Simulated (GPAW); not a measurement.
# Cu2O (Pn-3m): G0W0 with GPAW, start to end, part 2 of 2

Wanted: ground state, empty states, screening and self-energy for Cu2O (Pn-3m).

GPAW 26.7.0; PBE and many-body steps on it, plane waves. Known limits of the many-body steps: not at the basis limit; d shell near the gap, gap tends to lie low; coarse k mesh.

So far. Step 3 (Bands along the symmetry lines): The gap is 0.544 eV, as in the run before at this level. Step 4 (Empty states on the mesh, 4×4×4 mesh, 112 bands): On this mesh the gap is 0.544 eV.

The database entry behind the starting cell differs from later determinations by our own check (0.1 to 0.3 % short, probably kX units), so it need not match the best structure at ambient conditions.

### Step 5. Screening and self-energy, 4×4×4 mesh, 102 bands, screening to 70 eV

G0W0 replaces the xc potential by the self-energy, built once from these orbitals. Only a window of levels is corrected, while the sums run over the empty bands that the input names.

This step: G0W0 on PBE, plane waves, PAW.

Contents of run.py:

```python
import json
import numpy as np
from gpaw.mpi import world
from gpaw.response.g0w0 import G0W0

gw = G0W0('full.gpw',
    filename='gw',
    kpts=[0],
    bands=(26, 30),
    ecut=70,
    nbands=102,
    integrate_gamma='WS',
    ppa=True)
gw.calculate()
res = {mode: {k: v for k, v in r.items() if k != 'sigma_eskwn'}
       for mode, r in gw.all_results.items()}

if world.rank == 0:
    with open('result.json', 'w') as f:
        json.dump(res, f, default=lambda x: x.tolist())
```

On the command line:

```sh
$ mpirun -n 4 gpaw python run.py
```

Numbers of over 12 decimals in the logs are rounded to 6 here.

Output:

```text
Using integrator: PointIntegrator
FrequencyGridDescriptor(from 0.000+0.000j to 0.000+27.211j eV, 2 points)
Nonperiodic BCs:  [False False False]
Using integrator: PointIntegrator
FrequencyGridDescriptor(from 0.000+0.000j to 0.000+27.211j eV, 2 points)
Nonperiodic BCs:  [False False False]
  ___  _ _ _
 |   || | | |
 | | || | | |
 |__ ||_____|
 |___|

BZ k-points: Symmetries present (total): 24

  [... matrices ...]
64 k-points: 4 x 4 x 4 Monkhorst-Pack grid + [1/8,1/8,1/8]
10 k-points in the irreducible part of the Brillouin zone
       k-points in crystal coordinates                weights
   0:     0.00000000    0.00000000    0.00000000          1/64
   1:     0.25000000    0.00000000    0.00000000          6/64
   2:     0.25000000    0.25000000    0.00000000         12/64
   3:     0.25000000    0.25000000    0.25000000          8/64
   4:     0.50000000    0.00000000    0.00000000          3/64
   5:     0.50000000    0.25000000    0.00000000         12/64
   6:     0.50000000    0.25000000    0.25000000         12/64
   7:     0.50000000    0.50000000    0.00000000          3/64
   8:     0.50000000    0.50000000    0.25000000          6/64
   9:     0.50000000    0.50000000    0.50000000          1/64

Distributing spins, k-points and bands (1 x 1 x 4) over 4 processes
Number of blocks: 1

Quasi particle states:
k-points (IBZ indices): [0]
Band range: (26, 30)
  [... matrices ...]
Computational parameters:
Plane wave cut-off: 70 eV
Number of bands: 102
Coulomb cutoff: None
Broadening: 0.1 eV

fxc modes: GW
Kernel: RPA
Using Godby-Needs plasmon-pole approximation:
  Fitting energy: i*E0, E0 = 1.000 Hartree
Summing all q:

Calculating screened Coulomb potential
No Coulomb truncation
FrequencyGridDescriptor(from 0.000+0.000j to 0.000+27.211j eV, 2 points)
Removing empty qpoint cache files...

Calculating chi0 body with:
    Ground state adapter containing:
    Number of spins: 1
    Number of kpoints: 64
    Number of irreducible kpoints: 10
    Number of completely occupied states: 28
    Number of partially occupied states: 28
    Occupied states memory: 6.675720 M / cpu

    Linear response parametrization:
    q_c: [0.0, 0.0, 0.0]
    Number of frequency points: 2
    Planewave cutoff: 70.0
    Number of bands: 102
    Number of planewaves: 93
    Broadening (eta): 1e-06
    comm.size: 4
    kncomm.size: 4
    blockcomm.size: 1

    Memory estimate of potentially large arrays:
        chi0_wGG: 0.263947 M / cpu
Integrating chi0 body.

Symmetries of q_c:
    Direct symmetries (Uq -> q): 24
    Indirect symmetries (TUq -> q): 24
In total 48 allowed symmetries.

  [... matrices ...]
10 groups of equivalent kpoints. 84.375% reduction.

Integral kind: response function
Integrating chi0 head and wings.

Symmetries of q_c:
    Direct symmetries (Uq -> q): 24
    Indirect symmetries (TUq -> q): 24
In total 48 allowed symmetries.

  [... matrices ...]
10 groups of equivalent kpoints. 84.375% reduction.

Integral kind: response function wings

Calculating chi0 body with:
    Ground state adapter containing:
    Number of spins: 1
    Number of kpoints: 64
    Number of irreducible kpoints: 10
    Number of completely occupied states: 28
    Number of partially occupied states: 28
    Occupied states memory: 6.675720 M / cpu

[... the further q-points ...]

Results:
f:      Occupation numbers
eps:     KS-eigenvalues [eV]
vxc:     KS vxc [eV]
exx:     Exact exchange [eV]
sigma:   Self-energies [eV]
dsigma:  Self-energy derivatives
Z:       Renormalization factors
qp:      QP-energies [eV]

k-point 0 (0): (0.000, 0.000, 0.000)                GW
band       f     eps     vxc     exx   sigma  dsigma       Z      qp
                                                                   GW
  26   1.000   5.354 -34.692 -41.236   6.213  -0.393   0.718   5.117
  27   1.000   5.354 -34.692 -41.236   6.213  -0.393   0.718   5.117
  28   0.000   5.898 -33.434 -31.332  -1.108  -0.370   0.730   6.623
  29   0.000   6.580 -10.293  -6.943  -3.205  -0.241   0.806   6.696
```

Run time: 32 s. Hardware: 4 MPI ranks of Arm Neoverse V2, shared host; peak memory 1.3 GiB; 2.1 min of CPU time.

This step gave:

| Item | Value |
| --- | --- |
| G0W0 gap on the points computed | 1.506 eV |
| least direct G0W0 gap on the computed points | 1.506 eV |
| Z at the valence top | 0.7177 |
| Z at the conduction bottom | 0.7301 |
| starting gap on the mesh | 0.5438 eV |
| k of the valence top | 0, 0, 0 |
| k of the conduction bottom | 0, 0, 0 |

The gap on the mesh goes from 0.54 eV to 1.51 eV, a correction of +0.96 eV.

Limits: finite bands, cutoff and mesh; d shell near the gap, gap tends to lie low; coarse k mesh. v1 is the top filled band, c1 the lowest empty one. Levels before and after the correction, in eV, zero at the valence-band top of each column:

|  | conduction bottom | valence top |
| --- | --- | --- |
| Kohn-Sham | 0.54 | 0.00 |
| G0W0 | 1.51 | 0.00 |

|  | level | energy (eV) |
| --- | --- | --- |
| Kohn-Sham | Γ v2-v1 | 0.000 |
| Kohn-Sham | Γ c1 | 0.544 |
| Kohn-Sham | Γ c2 | 1.226 |
| G0W0 | Γ v2-v1 | 0.000 |
| G0W0 | Γ c1 | 1.506 |
| G0W0 | Γ c2 | 1.579 |

### Step 6. Where the time went

Times are wall times on 4 MPI ranks of Arm Neoverse V2, shared host, good to a factor of about two.

| step | time | share | memory (GiB) |
| --- | --- | --- | --- |
| ground state | 16 s | 18 % | 0.77 |
| bands along the symmetry lines | 19 s | 21 % | 0.89 |
| empty states on the mesh | 22 s | 25 % | 0.78 |
| screening and self-energy | 32 s | 36 % | 1.3 |

### Step 7. Results

| Quantity | Value |
| --- | --- |
| PBE gap | 0.54 eV, direct |
| G0W0 gap on the mesh | 1.51 eV |
| GW settings | 4×4×4 mesh, 102 bands, screening to 70 eV, Godby-Needs plasmon pole |
| known limits | not at the basis limit; d shell near the gap, gap tends to lie low; coarse k mesh |

What this shows: G0W0 moves the gap on the mesh from 0.54 eV to 1.51 eV (+0.96 eV), with Z of 0.72 and 0.73 at the edges. Only 1 of the mesh's irreducible points was corrected, so a valley elsewhere could overtake. Bands and cutoff are finite, so the gap is not at the basis limit. The miss can reach some tenths of an eV and take either sign; the mesh is an error of its own. These stock PAW sets were not made for GW. In the G0W0 run levels were corrected at 1 k point alone, so a gap called «on the mesh» is the least over those, and an edge elsewhere would be missed. The 4×4×4 mesh is coarse for this cell, which bears on the long-range parts of exchange and screening. A d shell, filled or nearly so, lies near the gap. One-shot GW converges very slowly in bands there, not always from below, and on a semilocal start the gap tends to come out low; starts rich in exact exchange can overshoot instead.

[Paths, hosts, dates, memory and timing lines, banners, echoed tables and standing remarks are left out of the program output.]

[Logs are printed without paths, hosts, clocks, repeated set-up lines and the standing remarks that a program may print on its own settings, such as how far it seeks lower states.]

[Runs of the session that timed out or met a known fault of the program may be left out.]

[Hosts, paths, dates, database ids (printed as entryN), source tags and the programs' standing remarks are cut or masked in the printed files.]
